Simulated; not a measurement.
## From PBEsol to G0W0: CdBr2 (layers cut from the bulk crystal)

How far does one-shot GW move the PBEsol gap of CdBr2 (layers cut from the bulk crystal)?

Program: an electronic-structure code. Level of theory: PBEsol, then G0W0 on it, plane waves, PAW. Results are calculated unless marked as measured.

## (1) Starting point

The cell holds 6 atoms: 4 Br and 2 Cd. Cell: a = 3.985 Å, b = 3.985 Å, c = 46.000 Å, α = 90.0°, β = 90.0°, γ = 120.0°. It derives from CdBr2. Regions: layer 1, 3 atoms (2 Br and 1 Cd); layer 2, 3 atoms (2 Br and 1 Cd). Vacuum lies along c.

The start is a generated structure, not a measured one. At the settings of the band run the largest force is still 0.05 eV/Å. The default PAW set here is soft_2. Its files were made with PBE. The Coulomb interaction is cut off across the vacuum.

## (2) Relaxing the structure

The structure is relaxed first.

This step: DFT, PBEsol-D3(BJ), plane waves, PAW.

The input, input.yaml:

```yaml
crystal:
  lattice:
    - [3.985, 0.0, 0.0]
    - [-1.9925, 3.4511112341, 0.0]
    - [0.0, 0.0, 46.0]
  atoms:
    - { symbol: Br, position: [0.0, 0.0, 0.3976005398] }
    - { symbol: Cd, position: [0.33333333, 0.66666667, 0.4317336989] }
    - { symbol: Br, position: [0.66666667, 0.33333333, 0.4658668495] }
    - { symbol: Br, position: [0.0, 0.0, 0.5341331505] }
    - { symbol: Cd, position: [0.66666667, 0.33333333, 0.5682663011] }
    - { symbol: Br, position: [0.33333333, 0.66666667, 0.6023994602] }
  periodic: [true, true, false]
kpoints:
  mp_grid: { grid: [6, 6, 1] }
hamiltonian:
  xc: pbesol
  dispersion: d3bj
scf:
  occupations: { method: fermi_dirac, width: 0.02 }
relax:
  f_tol: 0.01
  max_steps: 100
  cell: {}
```

Run with:

```bash
> dft run input.yaml --threads 4 --pin off --max-ram 17510MiB --backend cpu --events-out ev --progress --plain --runs-dir out
```

Numbers of over 12 decimals in the logs are rounded to 6 here.

What it wrote:

```text
Engine: dft, aarch64-unknown-linux-gnu
Pseudopotentials: kind: paw
Pseudopotential: Br, paw, valence charge 7, recommended cutoff 420 eV (normal), Br.paw
Pseudopotential: Cd, paw, valence charge 20, recommended cutoff 420 eV (normal), Cd.paw
Functional definition: PBEsol
  exchange = pbesol_x
  correlation = pbesol_c
Crystal: 6 atoms, lattice volume = 632.623 Å³
Basis set: ecut = 420 eV, 12489 PW (Γ), exchange–correlation on 54×54×640 points (8 copies of the dense FFT grid, shifted against one another)
Bands: 41, of which v1, the nominal top of the filled ones, is band 34 counted from 1 (33 counted from 0)
Symmetry: 6 space group operations
Space group: P3m1 (ITA 156), of the structure as read, at distance tolerance 8.6e-5 Å
k-points: 7 of 36 (time reversal used)
Non-local potential: Br, projectors of the file, l = 0: 2, l = 1: 2, l = 2: 2
Non-local potential: Cd, projectors of the file, l = 0: 3, l = 1: 2, l = 2: 2, l = 3: 1
PAW form: soft (Blöchl's): semilocal exchange-correlation on the pseudo side does not see the compensation charge
PAW frozen core: Br, regenerated for the run's functional, and the local potential with it (the file was generated under x = pbe(κ = 0.804, μ = 0.219515), c = pbe(β = 0.066725))
PAW frozen core: Cd, regenerated for the run's functional, and the local potential with it (the file was generated under x = pbe(κ = 0.804, μ = 0.219515), c = pbe(β = 0.066725))
PAW one-centre angular grid: Br, 110 points (default); XC on 64 Gauss nodes
PAW one-centre angular grid: Cd, 590 points (default); XC on 64 Gauss nodes
Initial density: superposition of atomic densities (neutral atoms: chi_scale 0, normalization atom), corrected by the library's trained network
Initial wavefunctions: pseudopotential atomic-orbital guess
Functional: x = pbesol(κ = 0.804, μ = 0.123457), c = pbesol(β = 0.046)
SCF iter   1: F=—  HF=-27320.324883 eV  |F-HF|=—  |Δ(HF+E_count)|=         —  Δρ=1.70e-3  dr2=2.27e-2  ethr=1.77e-3  ⟨swp⟩=23.1  Hψ=2129  notcnv=0
preconditioner: auto → Resta (q_TF=auto, 1.881 Å⁻¹)  ε∞=1.8  [insulator: Δε(μ)=2.969 eV  Ē_g=11.563 eV  σ=0.020 eV  W_gap=1.00  n_scr=68 (ndim 8)  ℏωp=10.6 eV  f_vac=0.720  D(μ)=0.00/eV (n_scr^D=0)  ε∞_Penn≈1.8  vacuum switching on, ρ_ref=9.7e-3 e/Å³]
SCF iter   2: F=—  HF=-27320.323512 eV  |F-HF|=—  |Δ(HF+E_count)|=   1.37e-3  Δρ=6.37e-4  dr2=2.31e-3  ethr=3.33e-5  ⟨swp⟩=4.1  Hψ=806  notcnv=0  defer=17
SCF iter   3: F=—  HF=-27320.323360 eV  |F-HF|=—  |Δ(HF+E_count)|=   1.52e-4  Δρ=1.99e-4  dr2=4.16e-4  ethr=3.39e-6  ⟨swp⟩=2.9  Hψ=648  notcnv=0  defer=17
SCF iter   4: F=—  HF=-27320.323365 eV  |F-HF|=—  |Δ(HF+E_count)|=   4.82e-6  Δρ=8.96e-5  dr2=1.10e-4  ethr=6.11e-7  ⟨swp⟩=3.1  Hψ=494  notcnv=0  defer=17
SCF iter   5: F=—  HF=-27320.323368 eV  |F-HF|=—  |Δ(HF+E_count)|=   3.90e-6  Δρ=3.16e-5  dr2=7.31e-6  ethr=1.61e-7  ⟨swp⟩=2.3  Hψ=367  notcnv=0  defer=17
SCF iter   6: F=—  HF=-27320.323485 eV  |F-HF|=—  |Δ(HF+E_count)|=   1.17e-4  Δρ=8.70e-6  dr2=6.29e-7  ethr=1.07e-8  ⟨swp⟩=3.3  Hψ=580  notcnv=0  defer=17
SCF iter   7: F=-27320.323486 eV  HF=-27320.323486 eV  |F-HF|=5.51e-8  |Δ(HF+E_count)|=   4.75e-7  Δρ=2.33e-6  dr2=3.68e-8  ethr=1.47e-10  ⟨swp⟩=6.6  Hψ=1341  notcnv=0
SCF 1 converged in 7 iterations: F = -27320.323486 eV  dr2 = 3.68e-8
  greatest PAW one-centre occupation: 1.000 electrons in one spin orbital (limit 2), on the Cd atom at site 1 (counted from 0), in its partial waves of l = 0
relax step   1: F+E_penalty+E_count = -27320.32348602 eV  Δ(F+E_penalty+E_count) = +0.000e0 eV  max|allowed force component| = 1.804e-1 eV/Å  Δτ_max = 0.0000 Å  P = -2.266 N/m  Ω = 632.623 Å³  fix = [c, alpha, beta]  reactions: c -0.000 N/m  (7 SCF iters, dr2 threshold 1.00e-7 eV, accepted)
[...]
relax step   2: F+E_penalty+E_count = -27320.36072648 eV  Δ(F+E_penalty+E_count) = -3.724e-2 eV  max|allowed force component| = 9.838e-2 eV/Å  Δτ_max = 0.1940 Å  P = +0.064 N/m  Ω = 617.742 Å³  energy of the carried Pulay correction = +5.915e-4 eV  fix = [c, alpha, beta]  reactions: c +0.000 N/m  (8 SCF iters, dr2 threshold 6.00e-7 eV, accepted)
[...]
relax step   3: F+E_penalty+E_count = -27320.36615971 eV  Δ(F+E_penalty+E_count) = -5.433e-3 eV  max|allowed force component| = 2.243e-2 eV/Å  Δτ_max = 0.0820 Å  P = -0.210 N/m  Ω = 615.349 Å³  energy of the carried Pulay correction = +6.879e-4 eV  fix = [c, alpha, beta]  reactions: c -0.000 N/m  (6 SCF iters, dr2 threshold 6.00e-7 eV, accepted)
[...]
relax step   4: F+E_penalty+E_count = -27320.36687189 eV  Δ(F+E_penalty+E_count) = -7.122e-4 eV  max|allowed force component| = 3.485e-2 eV/Å  Δτ_max = 0.0182 Å  P = -0.141 N/m  Ω = 611.461 Å³  energy of the carried Pulay correction = +8.453e-4 eV  fix = [c, alpha, beta]  reactions: c -0.000 N/m  (6 SCF iters, dr2 threshold 3.14e-8 eV, accepted)
[...]
relax step   5: F+E_penalty+E_count = -27320.36725071 eV  Δ(F+E_penalty+E_count) = -3.788e-4 eV  max|allowed force component| = 1.917e-3 eV/Å  Δτ_max = 0.0098 Å  P = -0.009 N/m  Ω = 611.193 Å³  energy of the carried Pulay correction = +8.562e-4 eV  fix = [c, alpha, beta]  reactions: c -0.000 N/m  (5 SCF iters, dr2 threshold 7.59e-8 eV, accepted)
[...]
relax step   6: F+E_penalty+E_count = -27320.36631919 eV  Δ(F+E_penalty+E_count) = +9.315e-4 eV  max|allowed force component| = 1.884e-3 eV/Å  Δτ_max = 0.0000 Å  P = -0.005 N/m  Ω = 611.193 Å³  fix = [c, alpha, beta]  reactions: c -0.000 N/m  stress off target by 4.80e-3 N/m on what of the cell is left free  SCF on the basis re-selected at this cell (its energy is not comparable with the rows above)  (7 SCF iters)
basis re-selected at this cell: Δ(F+E_penalty+E_count) = +9.315e-4 eV, ΔP = +0.004 N/m vs the last step (what re-selecting the basis moved, of the pressure what is left beyond the Pulay correction that the steps carried, after the strain that the cell walked since its last selection, with what the two solves' SCF thresholds leave and, on support functions, any second-order correction that the steps lacked; it is no m [...]
SCF converged after 7 iterations
Free energy (F): -27320.366319 eV
Harris-Foulkes:  -27320.366319 eV  (|F-HF|=1.67e-10)
Internal energy: -27320.366319 eV  (E = F + TS)
E sigma→0 (E₀):  -27320.366319 eV
Fermi energy:    -5.531784 eV
--- Per-component energies (eV) ---
  E_band       = -1906.741823
  E_kinetic    = 1543.369799
  E_local      = -254420.164985  (includes V_loc(G=0)·N_el)
  E_nonlocal   = 358.966773
  E_hartree    = 126298.677511
  E_xc         = -1395.385505
  E_vxc        = -855.341569  (∫ρ·V_xc dr)
  E_paw        = -16842.499726  (= ΣΔE_a)
  E_vpaw       = -1130.926804  (= ΣTr[D̂ρ^β])
  E_aug_tail   = 0.000023  (compensation charges beyond the density's cutoff)
  E_ewald      = 117136.873992
  E_disp       = -1.257200  (pairwise vdW)
  E_core_change = 1.053001  (= ΣΔE_core)
  E_smearing   = -0.000000  (= −TS)
  E_closure    = -0.000000  (closes the sum)
  Σ components = -27320.366319   (vs F -27320.366319, Δ=0.00e0)
--- Forces (eV/Å), atoms counted from 1 ---
  atom   1  Br     0.00000000    -0.00000000     0.00048383
  atom   2  Cd     0.00000000     0.00000000    -0.00120860
  atom   3  Br     0.00000000     0.00000000    -0.00170730
  atom   4  Br     0.00000000     0.00000000     0.00188390
  atom   5  Cd    -0.00000000    -0.00000000     0.00111777
  atom   6  Br     0.00000000    -0.00000000    -0.00056943
  max |Σ_I F_I| component: 1.61e-7 eV/Å
--- 2D stress c σ (N/m, compression-positive) ---
       -0.004802       0.000000      -0.000000
       -0.000000      -0.004802      -0.000000
       -0.000000      -0.000000      -0.000000
  P = ½ c Tr σ = -0.0048 N/m
--- Relaxed structure (5 steps of the walk, 5 accepted, 1 SCFs on fresh bases) ---
  F+E_penalty+E_count = -27320.36631919 eV   max|allowed force component| = 1.884e-3 eV/Å   (the final SCF, on the basis selected at the relaxed cell)
  cell:  # Å, volume = 611.1933 Å³
    - [3.916923, 0, 0]
    - [-1.958462, 3.392155, 0]
    - [0, 0, 46.0]
  atoms:
    - { symbol: Br, position: [9.460826960485555e-19, 0, 0.399815] }
    - { symbol: Cd, position: [0.333333, 0.666667, 0.434016] }
    - { symbol: Br, position: [0.666667, 0.333333, 0.468015] }
    - { symbol: Br, position: [-9.195120732817208e-19, 0, 0.531981] }
    - { symbol: Cd, position: [0.666667, 0.333333, 0.565987] }
    - { symbol: Br, position: [0.333333, 0.666667, 0.600186] }
```

It took 18 s on 4 threads of Arm Neoverse V2, shared host; peak memory 0.93 GiB; 67 s of CPU time.

The steps of the relaxation:

| step | energy less that of the first step (eV) | largest force component (eV/Å) | volume (Å³) |
| --- | --- | --- | --- |
| 1 | 0.0000 | 0.1804 | 632.62 |
| 2 | -0.0372 | 0.0984 | 617.74 |
| 3 | -0.0427 | 0.0224 | 615.35 |
| 4 | -0.0434 | 0.0349 | 611.46 |
| 5 | -0.0438 | 0.0019 | 611.19 |
| 6* | -0.0428 | 0.0019 | 611.19 |

Relaxation steps marked * repeat the geometry before them on a plane-wave basis chosen anew for their cell, so energy and pressure can jump there.

Forces are held to the 6 operations that the run works with; a distortion that breaks them can't arise in this run.

```csv
cell as run,before,after,change
a (Å),3.985,3.917,-1.7 %
b (Å),3.985,3.917,-1.7 %
```

The atoms that moved most (Å, along periodic axes as changes of fractional coordinates times the final cell, across vacuum about the mean position):

| atom | dx | dy | dz | length |
| --- | --- | --- | --- | --- |
| Cd2 | 0.000 | 0.000 | 0.105 | 0.105 |
| Cd5 | 0.000 | 0.000 | -0.105 | 0.105 |
| Br1 | 0.000 | 0.000 | 0.102 | 0.102 |
| Br6 | 0.000 | 0.000 | -0.102 | 0.102 |
| Br4 | 0.000 | 0.000 | -0.099 | 0.099 |
| Br3 | 0.000 | 0.000 | 0.099 | 0.099 |

The relaxed structure:

```xyz
6
Lattice="3.9169 0.0000 0.0000 -1.9585 3.3922 0.0000 0.0000 0.0000 46.0000" Properties=species:S:1:pos:R:3
Br    0.0000    0.0000   18.3915
Cd    0.0000    2.2614   19.9648
Br    1.9585    1.1307   21.5287
Br    0.0000    0.0000   24.4711
Cd    1.9585    1.1307   26.0354
Br    0.0000    2.2614   27.6085
```

## (3) Bands along the symmetry lines

Levels along a band path and on the mesh show where this functional puts the band edges.

This step: DFT, PBEsol, plane waves, PAW.

The cell differs from the one that the last finished run ended in (c 46.000 → 41.600 Å).

The input, input.yaml:

```yaml
crystal:
  lattice:
    - [3.916923109, 0.0, 0.0]
    - [-1.9584615545, 3.392154917, 0.0]
    - [0.0, 0.0, 41.6]
  atoms:
    - { symbol: Br, position: [0.0, 0.0, 0.389218264] }
    - { symbol: Cd, position: [0.3333333333, 0.6666666667, 0.4270368517] }
    - { symbol: Br, position: [0.6666666667, 0.3333333333, 0.4646310689] }
    - { symbol: Br, position: [0.0, 0.0, 0.5353627557] }
    - { symbol: Cd, position: [0.6666666667, 0.3333333333, 0.572966404] }
    - { symbol: Br, position: [0.3333333333, 0.6666666667, 0.610781736] }
  periodic: [true, true, false]
kpoints:
  mp_grid: { grid: [6, 6, 1] }
  band_path:
    path:
      - [0, 0, 0]
      - [0.5, 0, 0]
      - [0.3333333333333, 0.3333333333333, 0]
      - [0, 0, 0]
    npoints: 10
hamiltonian:
  xc: pbesol
scf:
  occupations: { method: fermi_dirac, width: 0.02 }
  n_extra_bands: 6
output:
  eigenvalues: true
  forces: true
  stress: true
  write_density: true
  write_potential: true
  elf: true
  volumetric_format: npy
```

What it wrote:

```text
[...]
Crystal: 6 atoms, lattice volume = 552.731 Å³
Basis set: ecut = 420 eV, 10939 PW (Γ), exchange–correlation on 54×54×576 points (8 copies of the dense FFT grid, shifted against one another)
Bands: 40, of which v1, the nominal top of the filled ones, is band 34 counted from 1 (33 counted from 0)
Symmetry: 6 space group operations
[...]
k-points: 7 of 36 (time reversal used)
[...]
SCF iter   1: F=—  HF=-27319.108939 eV  |F-HF|=—  |Δ(HF+E_count)|=         —  Δρ=1.82e-3  dr2=2.22e-2  ethr=1.77e-3  ⟨swp⟩=21.9  Hψ=2069  notcnv=0
[...]
SCF iter   7: F=-27319.109114 eV  HF=-27319.109114 eV  |F-HF|=7.14e-8  |Δ(HF+E_count)|=   1.77e-7  Δρ=3.65e-6  dr2=5.64e-8  ethr=1.47e-10  ⟨swp⟩=24.9  Hψ=3250  notcnv=0
SCF 1 converged in 7 iterations: F = -27319.109114 eV  dr2 = 5.64e-8
[...]
NSCF: frozen V_eff on 31 k-points
WARN: The output density's exchange-correlation potential varies sharply where the density is thin. Do not read a vacuum level from v_tot or v_xc, or from such a field of the output density. On a cell that repeats whose density bears no net charge and no dipole along the vacuum's axis use v_es (v_loc + v_h of the components); under efield.dipole_correction with no amplitude use v_es + v_field, which holds any externa [...]
SCF converged after 7 iterations
Free energy (F): -27319.109114 eV
[...]
Internal energy: -27319.109114 eV  (E = F + TS)
E sigma→0 (E₀):  -27319.109114 eV
Fermi energy:    -5.531836 eV
[...]
--- Forces (eV/Å), atoms counted from 1 ---
  atom   1  Br    -0.00000000    -0.00000000    -0.05075356
  atom   2  Cd     0.00000000     0.00000000    -0.05276984
  atom   3  Br     0.00000000     0.00000000    -0.02687152
  atom   4  Br     0.00000000     0.00000000     0.02702102
  atom   5  Cd    -0.00000000    -0.00000000     0.05266514
  atom   6  Br    -0.00000000    -0.00000000     0.05071233
  max |Σ_I F_I| component: 3.58e-6 eV/Å
--- 2D stress c σ (N/m, compression-positive) ---
        1.518907       0.000000       0.000000
        0.000000       1.518907       0.000000
        0.000000       0.000000       0.000000
  P = ½ c Tr σ = 1.5189 N/m
--- Band table (eV; the first three rows and the last of 7) ---
  k-point 0: bands = [... 30 lower, -7.1684, -7.1684, -7.0806, -7.0806, -4.0095, -3.2692, -1.8427 (-1.8427°), -1.8390 (-1.8390°), ... 2 higher]
  k-point 1: bands = [... 30 lower, -7.7882, -7.3554, -7.2345, -7.1072, -3.1529, -2.8421, -0.9974 (-0.9974°), -0.9435 (-0.9435°), ... 2 higher]
  k-point 2: bands = [... 30 lower, -7.7578, -7.3476, -7.3338, -7.1663, -3.1090, -2.8655, -1.1795, -0.8422, ... 2 higher]
  k-point 6: bands = [... 30 lower, -7.8964, -7.6555, -7.6486, -7.4048, -2.6844, -2.6471, -0.0500, 0.1652, ... 2 higher]
  ° read free of the cell's end (the report's vacuum.weakly_bound_levels)
```

Run time: 11 s. Hardware: 4 threads; peak memory 1 GiB; 44 s of CPU time.

The column dr2 measures how far the density is from self-consistency, as an energy; F and HF (Harris–Foulkes) agree once it is small.

This step gave:

| Quantity | Value |
| --- | --- |
| filled bands | 34 |
| gap | 3.071 eV |
| valence top at | Γ |
| conduction bottom at | Γ |
| least direct gap | 3.071 eV |
| cell height | 41.6 Å |
| thickness between outer atoms | 9.217 Å |
| ionisation potential (top face) | 7.079 eV |
| electron affinity (top face) | 4.008 eV |

Over mesh and path the gap is 3.071 eV, direct, at k = Γ. The program's warnings for this run: xc potential rough in thin density.

Electronic bands along the path, in eV, zero at the top of the highest nominally filled band:

| point | band 31 | band 32 | band 33 | band 34 | band 35 | band 36 | band 37 | band 38 |
| --- | --- | --- | --- | --- | --- | --- | --- | --- |
| Γ | -0.09 | -0.09 | 0.00 | 0.00 | 3.07 | 3.81 | 5.24 | 5.24 |
| halfway | -0.82 | -0.25 | -0.21 | -0.06 | 4.19 | 4.36 | 6.00 | 6.31 |
| M | -0.52 | -0.32 | -0.29 | -0.12 | 3.63 | 3.85 | 5.82 | 6.08 |
| halfway | -0.71 | -0.55 | -0.41 | -0.25 | 4.09 | 4.22 | 6.53 | 6.73 |
| K | -0.82 | -0.57 | -0.57 | -0.32 | 4.40 | 4.43 | 7.03 | 7.25 |
| halfway | -0.64 | -0.59 | -0.41 | -0.10 | 4.37 | 4.49 | 6.72 | 6.81 |
| Γ | -0.09 | -0.09 | 0.00 | 0.00 | 3.07 | 3.81 | 5.24 | 5.24 |

ELF in the ca plane at fractional y = 0.333, with atoms of Br and Cd within 0.2 Å of it. It is the smooth field of the valence electrons, not physical close to the nuclei.

Ten even steps from '0' (0.00) to '9' (0.89), each cell a mean:
```
00000000000000001234442111479997300244212221
00000000000000000001110013798799710011124543
00000000000000000000000015881059930000146874
00000000000000000000000015871059940000147974
00000000000000000000000014897699720001125653
00000000000000000123431112489998400233212221
00000000000000002467763111135663002577531112
00000000000000013678874111111100014788752114
00000000000000013678874111111000015788752014
00000000000000012467763111135552003677631112
```
Columns run along c (16.0 Å, from fractional 0.22 to 0.60 of the cell), rows up along a (3.9 Å). Atoms in or near the plane, at fractional coordinates: Br at (0.46, 0.67), Cd at (0.57, 0.67).

Electrostatic potential energy in the ca plane at fractional y = 0.333, with atoms of Br and Cd within 0.2 Å of it. With pseudopotentials it is smooth inside the atoms' cores, unlike the true potential.

Values in eV, 6 rows by 16 columns, each cell a mean:
```
  0   0   0   0   0   0  -1  -2  -3  -5 -21  -7  -1  -3 -13 -17
  0   0   0   0   0   0   0  -1  -2 -12 -41 -21  -1  -3 -26 -33
  0   0   0   0   0   0   0  -1  -2 -10 -40 -18  -1  -3 -24 -30
  0   0   0   0   0   0  -1  -3  -4  -5 -10  -3  -1  -3  -9 -11
  0   0   0   0   0   0  -2  -6  -7  -7  -2  -1  -2  -6  -4  -3
  0   0   0   0   0   0  -2  -5  -6  -6  -3  -1  -1  -5  -4  -4
```
Columns run along c (16.0 Å, from fractional 0.22 to 0.60 of the cell; values clipped at the 3rd and 97th percentile), rows up along a (3.9 Å). Atoms in or near the plane, at fractional coordinates: Br at (0.46, 0.67), Cd at (0.57, 0.67).

[end of part 1 of 2]

[Paths, hosts, dates, memory and timing lines, banners, echoed tables and standing remarks are left out of the program output.]

[Logs are printed without paths, hosts, clocks, repeated set-up lines and the standing remarks that a program may print on its own settings, such as how far it seeks lower states.]

[Runs of the session that timed out or met a known fault of the program may be left out.]

[Cells called generated may have been cut or substituted from an entry of the Crystallography Open Database or the Materials Project.]

[Hosts, paths, dates, database ids (printed as entryN), source tags and the programs' standing remarks are cut or masked in the printed files.]
